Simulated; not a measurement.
# Cost against accuracy in the optics of HgSe (model structure)

How far do the settings move the optical read-outs of HgSe (model structure)? The structure is a model built here, which may or may not match a known phase.

Main program and level: unnamed code; DFT, PBE, plane-wave PAW, default files, scalar-relativistic, independent-particle optical response without local fields.

In doubt: masses and optical values from hybrid runs of this build are listed as unsure, which bears on optical spectra.

## (1) Starting point

The cell holds 4 atoms: 2 Hg and 2 Se. Its edges and angles: a = 4.260 Å, b = 4.260 Å, c = 30.002 Å, α = 90.0°, β = 90.0°, γ = 90.0°. All Zn replaced by Hg in a single layer of ZnSe. Vacuum lies along c. The height across the vacuum is the one that the program set for its solve, not the one typed.

## (2) Relaxation

The structure was built or cut out here, so it is relaxed before any spectrum is computed.

This step: DFT, PBE, plane-wave PAW, default files, scalar-relativistic, relaxation.

input.yaml

```yaml
crystal:
  lattice:
    - [4.26046778, 0.0, 0.0]
    - [0.0, 4.26046778, 0.0]
    - [0.0, 0.0, 18.9900116]
  atoms:
    - { symbol: Hg, position: [0.0, 0.5, 0.5] }
    - { symbol: Hg, position: [0.5, 0.0, 0.5] }
    - { symbol: Se, position: [0.0, 0.0, 0.41834628] }
    - { symbol: Se, position: [0.5, 0.5, 0.58165372] }
  periodic: [true, true, false]
kpoints:
  mp_grid: { grid: [6, 6, 1] }
scf:
  occupations: { method: fermi_dirac, width: 0.05 }
hamiltonian:
  xc: pbe
  pseudopotentials: { kind: paw }
output:
  forces: true
  stress: true
relax:
  f_tol: 0.02
  max_steps: 50
  cell: {}
```

Started as:

```sh
$ dft run input.yaml --threads 4 --pin off --max-ram 8192MiB --backend cpu --events-out ev --progress --plain --runs-dir out
```

Numbers of over 12 decimals in the logs are rounded to 6 here.

What it wrote:

```text
[...]
F+E_penalty+E_count = -38564.99634575 eV   max|allowed force component| = 5.863e-3 eV/Å   (the final SCF, on the basis selected at the relaxed cell)
  cell:  # Å, volume = 624.4216 Å³
    - [4.562058, 0.0, 0.0]
    - [0.0, 4.562058, 0.0]
    - [0.0, 0.0, 30.002420]
  atoms:
    - { symbol: Hg, position: [0, 0.5, 0.316475] }
    - { symbol: Hg, position: [0.5, 0, 0.316475] }
    - { symbol: Se, position: [0, 0, 0.262635] }
    - { symbol: Se, position: [0.5, 0.5, 0.370314] }
[key lines of the parts left out:]
SCF converged after 9 iterations
Free energy (F): -38564.996346 eV
Fermi energy:    -5.545311 eV
P = ½ c Tr σ = 0.0132 N/m
```

Run time: 14 s. Hardware: 4 threads of Intel Xeon Platinum 8559C (Emerald Rapids), shared host; peak memory 1.1 GiB; 51 s of CPU time.

With the open boundary the program solves in a cell lengthened to 30.0 Å along the normal; volumes below are of that cell.

The steps of the relaxation:

```
step  energy less that of the first step (eV)  largest force component (eV/Å)  volume (Å³)
   1                                   0.0000                          2.1055       544.59
   2                                  -0.5284                          0.0127       560.50
   3                                  -0.6192                          0.0107       591.11
   4                                  -0.6475                          0.0056       617.78
   5                                  -0.6486                          0.0053       624.42
  6*                                  -0.6509                          0.0059       624.42
```

Relaxation steps marked * repeat the geometry before them on a plane-wave basis chosen anew for their cell, so energy and pressure can jump there.

Forces are held to the 16 operations that the run works with; a distortion that breaks them can't arise in this run.

```
cell as run  before  after  change
      a (Å)   4.260  4.562  +7.1 %
      b (Å)   4.260  4.562  +7.1 %
```

The atoms that moved most (Å, along periodic axes as changes of fractional coordinates times the final cell, across vacuum about the mean position):

```
atom     dx     dy      dz  length
 Se3  0.000  0.000  -0.065   0.065
 Se4  0.000  0.000   0.065   0.065
```

Final coordinates:

```cif
data_structure
_symmetry_space_group_name_H-M 'P 1'
_symmetry_Int_Tables_number 1
_cell_length_a 4.5621
_cell_length_b 4.5621
_cell_length_c 30.0024
_cell_angle_alpha 90.000
_cell_angle_beta 90.000
_cell_angle_gamma 90.000
_cell_volume 624.42
loop_
_atom_site_label
_atom_site_type_symbol
_atom_site_fract_x
_atom_site_fract_y
_atom_site_fract_z
_atom_site_occupancy
Hg1 Hg 0.00000 0.50000 0.31647 1
Hg2 Hg 0.50000 0.00000 0.31647 1
Se3 Se 0.00000 0.00000 0.26264 1
Se4 Se 0.50000 0.50000 0.37031 1
```

The relaxation ends with a largest force component of 0.0059 eV/Å.

## (3) Spectrum

The spectrum is a sum over vertical transitions between filled and empty bands at the fixed density, so many empty bands are needed.

This step: DFT, PBE, plane-wave PAW, default files, scalar-relativistic, independent-particle optical response without local fields.

input.yaml

```yaml
crystal:
  lattice:
    - [4.5620580743, 0.0, 0.0]
    - [0.0, 4.5620580743, 0.0]
    - [0.0, 0.0, 18.23]
  atoms:
    - { symbol: Hg, position: [0.0, 0.5, 0.5] }
    - { symbol: Hg, position: [0.5, 0.0, 0.5] }
    - { symbol: Se, position: [0.0, 0.0, 0.4113927681] }
    - { symbol: Se, position: [0.5, 0.5, 0.5886072319] }
kpoints:
  mp_grid: { grid: [6, 6, 1] }
scf:
  occupations: { method: fixed }
hamiltonian:
  xc: pbe
  pseudopotentials: { kind: paw }
output:
  optics:
    e_range: [0, 10]
    de: 0.05
    sigma: 0.05
    nscf_kmesh: { grid: [10, 10, 1] }
    bands: { spectra_wanted_up_to: 10 }
```

What it wrote:

```text
[...]
Crystal: 4 atoms, lattice volume = 379.410 Å³
Basis set: ecut = 420 eV, 7421 PW (Γ)
Bands: 44, of which v1, the nominal top of the filled ones, is band 36 counted from 1 (35 counted from 0)
[...]
k-points: 10 of 36
[...]
SCF 1 converged in 10 iterations: F = -38564.996379 eV  dr2 = 3.07e-12
[...]
SCF converged after 10 iterations
Free energy (F): -38564.996379 eV
[...]
Fermi energy:    -1.612188 eV
[...]
(head of the table of spectra)
# eps_inf(xx yy zz) = 4.387808 4.387808 3.346757
# eps_inf_bands = all
# eps_inf_summed_bands(xx yy zz) = 4.298075 4.298075 3.256214
# eps_inf_completed(xx yy zz) = 4.387808 4.387808 3.346757
# k_sum = mesh_cells
# eps2_relative_error = 0.0008
# eps_inf_relative_error = 0.0038
# f_sum_n_eff(xx yy zz) = 21.491513 21.491513 21.304675 of n_electrons = 72.000000
# f_sum_n_eff_momentum_only(xx yy zz) = 17.189677 17.189677 17.028982
# n_bands = 72
# n_bands_set_by = photon_energy
# valid_up_to_ev = 14.190575
# evaluated_top_ev = 129.600000
# all_electron_strengths = true
# band_completion = completed
# lanczos_steps = 12
# wanted_up_to_ev = 10.000000
# change_inside_cells = 0.0013 (estimated)
```

It took 25 s on 4 threads; peak memory 1.6 GiB.

Numbers from this step:

- static polarisability along x: 4.915 Å
- onset (0.5 % absorbance, or the direct gap if higher): 1.264 eV
- strongest absorbance peak: 6.136 eV
- peak absorbance: 21.54 %
- least direct gap on the mesh: 0.4982 eV
- bands summed: 72
- spectra valid up to: 14.19 eV
- program's estimate of the k-sum error in Im epsilon: 0.08 %
- electrons in the f-sum: 21.49

The absorbance of the free sheet, E ∥ x or y has structure finer than the step of the table below, so its rows give means over 0.25 eV, whole bins alone (the curve runs from 0 to 10 eV). Peaks (eV: height): 2.600: 17.1, 6.150: 21.4, 7.750: 11.8.

Absorbance of the free sheet, E ∥ x or y against photon energy; means over each step:

photon energy (eV), absorbance of the free sheet, E ∥ x or y (%) and a bar:
```
     1.00        0.0 
     1.25        0.8 #
     1.50        2.7 ####
     1.75        3.2 #####
     2.00        5.0 ########
     2.25       11.1 #################
     2.50       14.5 #######################
     2.75       12.1 ###################
     3.00        7.3 ###########
     3.25        5.4 ########
     3.50        4.3 #######
     3.75        3.7 ######
     4.00        3.2 #####
     4.25        2.8 ####
     4.50        2.4 ####
     4.75        2.7 ####
     5.00        4.3 #######
     5.25        7.5 ############
     5.50       12.9 ####################
     5.75       17.6 ############################
     6.00       19.1 ##############################
     6.25       16.3 ##########################
     6.50       10.9 #################
     6.75        9.7 ###############
     7.00        9.2 ##############
     7.25        6.8 ###########
     7.50        6.4 ##########
     7.75       10.0 ################
     8.00        9.0 ##############
     8.25        8.9 ##############
     8.50        6.5 ##########
     8.75        5.8 #########
     9.00        5.2 ########
     9.25        2.9 #####
     9.50        2.6 ####
     9.75        2.6 ####
```

## (4) PBE on a coarse mesh, 5×5×1

To tell the functional's effect from that of the sum over k, the base functional is repeated as a sum at the points of a coarse mesh.

input.yaml, the sections that differ from step 3:

```yaml
kpoints:
  mp_grid: { grid: [4, 4, 1] }
scf:
  occupations: { method: fixed }
  n_extra_bands: 18
output:
  optics:
    e_range: [0, 10]
    de: 0.05
    sigma: 0.15
    nscf_kmesh: { grid: [5, 5, 1] }
    kdotp_interpolation: "off"
    bands: scf
# crystal, hamiltonian: as in step 3
```

What it wrote:

```text
[...]
Crystal: 4 atoms, lattice volume = 379.410 Å³
Basis set: ecut = 420 eV, 7421 PW (Γ)
Bands: 54, of which v1, the nominal top of the filled ones, is band 36 counted from 1 (35 counted from 0)
[...]
k-points: 6 of 16
[...]
SCF 1 converged in 10 iterations: F = -38564.949748 eV  dr2 = 9.50e-13
[...]
SCF converged after 10 iterations
Free energy (F): -38564.949748 eV
[...]
Fermi energy:    -1.593985 eV
[...]
(head of the table of spectra)
# eps_inf(xx yy zz) = 5.017065 5.017065 3.199237
# eps_inf_bands = summed_by_request
# eps_inf_summed_bands(xx yy zz) = 5.017065 5.017065 3.199237
# k_sum = mesh_points (output.optics.kdotp_interpolation: off)
# eps_inf_relative_error = 0.1971
# f_sum_n_eff(xx yy zz) = 18.516135 18.516135 17.257569 of n_electrons = 72.000000
# f_sum_n_eff_momentum_only(xx yy zz) = 15.090782 15.090782 14.144486
# n_bands = 54
# valid_up_to_ev = 10.175984
# evaluated_top_ev = 126.350000
# all_electron_strengths = true
```

Wall time 3.2 s (4 threads); peak memory 0.81 GiB; 10 s of CPU time.

Read-outs, printed or worked out from the files:

| Quantity | Value |
| --- | --- |
| static polarisability along x | 5.828 Å |
| least direct gap on the mesh | 0.4801 eV |
| bands summed | 54 |
| spectra valid up to | 10.18 eV |
| electrons in the f-sum | 18.52 |

The sum runs over mesh points 0.28 Å⁻¹ apart with no interpolation, so peaks are partly noise of the mesh and static values carry its error.

The absorbance of the free sheet has structure finer than the step of the table below, so its rows give means over 0.25 eV, whole bins alone (the curve runs from 0 to 10 eV). Peaks (eV: height): base run 2.600: 17.1, 6.150: 21.4, 7.750: 11.8; PBE on a coarse mesh, 5×5×1 2.200: 19.6, 4.150: 7.59, 5.000: 8.42, 5.950: 22.4, 7.000: 13.8, 7.800: 13.2, 8.600: 9.89.

The runs together. The absorbance of the free sheet by photon energy; means over each step:

```
photon energy (eV)  base run (%)  PBE on a coarse mesh, 5×5×1 (%)
              0.75        1.5e-4                           1.8e-4
              1.00       0.00163                            0.188
              1.25         0.782                             2.32
              1.50          2.66                             2.30
              1.75          3.24                             5.88
              2.00          4.97                             8.84
              2.25          11.1                             18.2
              2.50          14.5                             16.6
              2.75          12.1                             9.78
              3.00          7.27                             1.62
              3.25          5.37                             4.53
              3.50          4.32                             2.56
              3.75          3.68                            0.501
              4.00          3.21                             4.86
              4.25          2.80                             6.43
              4.50          2.37                             2.44
              4.75          2.67                             1.77
              5.00          4.33                             6.96
              5.25          7.50                             4.22
              5.50          12.9                             15.5
              5.75          17.6                             17.8
              6.00          19.1                             20.3
              6.25          16.3                             10.8
              6.50          10.9                             9.28
              6.75          9.68                             10.4
              7.00          9.17                             12.5
              7.25          6.77                             6.03
              7.50          6.42                             5.03
              7.75          9.95                             11.7
              8.00          8.97                             9.70
              8.25          8.87                             7.27
              8.50          6.54                             7.71
              8.75          5.81                             6.58
              9.00          5.18                             2.20
              9.25          2.91                             2.97
              9.50          2.55                             3.14
              9.75          2.57                             2.82
```

The static polarisability goes from 4.91 to 5.83 Å and the least direct gap goes from 0.498 to 0.480 eV, in 13 % of the base run's time. The lines are 0.15 eV wide here and 0.05 eV there, which moves peaks by itself.

## (5) Hybrid HSE06

A hybrid functional mixes in exact exchange, which opens the gap towards quasiparticle values at a higher cost.

This step: DFT, HSE06, plane-wave PAW, default files, scalar-relativistic, independent-particle optical response without local fields.

Edit input.yaml of step 4 so:

```diff
@@ -16,3 +16,3 @@
 hamiltonian:
-  xc: pbe
+  xc: hse06
   pseudopotentials: { kind: paw }
@@ -23,4 +23,3 @@
     sigma: 0.15
-    nscf_kmesh: { grid: [5, 5, 1] }
-    kdotp_interpolation: "off"
+    nscf_kmesh: { grid: [6, 6, 1] }
     bands: scf
```

What it wrote:

```text
[...]
Crystal: 4 atoms, lattice volume = 379.410 Å³
Basis set: ecut = 420 eV, 7421 PW (Γ)
Bands: 54, of which v1, the nominal top of the filled ones, is band 36 counted from 1 (35 counted from 0)
[...]
k-points: 6 of 16
[...]
SCF 4 converged in 4 iterations: F = -38574.565237 eV  dr2 = 1.78e-12
[...]
Free energy (F): -38574.565237 eV
[...]
Fermi energy:    -2.158041 eV
[...]
(head of the table of spectra)
# eps_inf(xx yy zz) = 3.249985 3.249985 2.614222
# eps_inf_bands = summed_by_request
# eps_inf_summed_bands(xx yy zz) = 3.249985 3.249985 2.614222
# k_sum = mesh_points (a hybrid's exchange is known at the k-points alone)
# f_sum_n_eff(xx yy zz) = 19.696086 19.696086 18.919803 of n_electrons = 72.000000
# f_sum_n_eff_momentum_only(xx yy zz) = 12.729113 12.729113 12.357288
# n_bands = 54
# valid_up_to_ev = 7.949556
# loss_band_truncation_warned_of = loss_summed_bands_xx loss_summed_bands_yy loss_summed_bands_zz
# evaluated_top_ev = 132.100000
# all_electron_strengths = true
```

It took 8.4 min on 4 threads; peak memory 4.5 GiB.

This step gave:

```
static polarisability along x : 3.264 Å
least direct gap on the mesh  : 1.354 eV
spectra valid up to           : 7.950 eV
electrons in the f-sum        : 19.70
```

The sum runs over mesh points 0.23 Å⁻¹ apart with no interpolation, so peaks are partly noise of the mesh and static values carry its error.

The runs together. The absorbance of the free sheet by photon energy; read off at these points:

```
photon energy (eV)  yardstick (%)  hybrid HSE06 (%)
              0.50              0                 0
              1.00         0.0553                 0
              1.50           1.49                 0
              2.00           7.25              2.00
              2.20           19.6              1.51
              2.50           15.9              4.08
              2.60           18.0              1.91
              3.00           1.02              9.63
              3.50           2.48              16.9
              4.00           5.14              3.72
              4.50           2.39              2.38
              5.00           8.42              7.14
              5.50           17.7              2.71
              6.00           21.7              4.96
              6.50           8.86              13.7
              7.00           13.8              19.2
              7.50           4.32              15.3
              8.00           9.29                 -
              8.50           7.45                 -
              9.00           1.89                 -
              9.50           3.29                 -
             10.00           2.98                 -
```

Against “PBE on a coarse mesh, 5×5×1”: The static polarisability goes from 5.83 to 3.26 Å and the least direct gap goes from 0.480 to 1.35 eV, at 158 times that run's time.

(Part 1 of 2 ends here.)

[Logs are printed without paths, hosts, clocks, repeated set-up lines and the standing remarks that a program may print on its own settings, such as how far it seeks lower states.]

[Hosts, paths, dates, database ids (printed as entryN), source tags and the programs' standing remarks are cut or masked in the printed files.]
